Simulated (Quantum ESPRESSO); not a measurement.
## Germanium: pressure against volume, fitted and tested on a withheld row

System: Germanium, 2 Ge in the cell, space group Fd-3m. From the study “Germanium (Fd-3m): mode Grüneisen parameters from a pressure series”.

Method: DFT LDA, scalar-relativistic, plane waves, PseudoDojo norm-conserving pseudopotentials (Quantum ESPRESSO 7.5). Settings shared by all rows: cutoff 86 Ry, 8×8×8 k-mesh, fixed occupations, SCF threshold 1.00e-12 Ry.

Each row is one run; the cell is scaled evenly and the fractional positions agree within 0.0002.

Results; the value marked ? is withheld (times on 4 MPI ranks of Arm Neoverse V2, shared host):

| volume (Å³/atom) | pressure (GPa) | time |
| --- | --- | --- |
| 18.521 | 19.99 | 16 s |
| 19.025 | 15.99 | 17 s |
| 19.606 | 11.99 | 16 s |
| 20.291 | 7.99 | 16 s |
| 21.124 | 3.99 | 17 s |
| 22.189 | ? | 18 s |
| 23.666 | -4.00 | 18 s |

**Question.** What pressure should the row at volume = 22.189 Å³/atom hold? Fit a suitable law to the other rows.

**Law.** The bulk modulus is B = −dP/d ln V, and it changes with volume, so the pressure is fitted as a parabola in u = ln(V/20.291). In symbols, P = c0 + c1 u + c2 u², with pressure in GPa.

**Fit.** Least squares on 6 rows gives c0 = 8.009, c1 = -110.887 and c2 = 214.256.

| volume (Å³/atom) | u | computed | fit | computed − fit |
| --- | --- | --- | --- | --- |
| 18.521 | -0.091272 | 19.99 | 19.915 | 0.075 |
| 19.025 | -0.064424 | 15.99 | 16.042 | -0.052 |
| 19.606 | -0.034342 | 11.99 | 12.070 | -0.080 |
| 20.291 | 0 | 7.99 | 8.009 | -0.019 |
| 21.124 | 0.040232 | 3.99 | 3.895 | 0.095 |
| 23.666 | 0.15386 | -4.00 | -3.980 | -0.020 |

At V = 20.291, where u = 0, the slope gives B = −dP/d ln V = 111 GPa. The fit crosses zero pressure at u = 0.0868, V = 22.13 Å³/atom.

**Prediction.** At volume = 22.189 Å³/atom, u = 0.089419, so the law predicts -0.193 GPa. The computed value is -0.01 GPa, 0.183 above the prediction. The row lies between fitted rows, so this is an interpolation. The miss is 2.9 times the rms residual of the fit, 0.064.

So the prediction fails: the law follows the fitted rows but not this one.

[Hosts, paths, dates, database ids (printed as entryN), source tags and the programs' standing remarks are cut or masked in the printed files.]
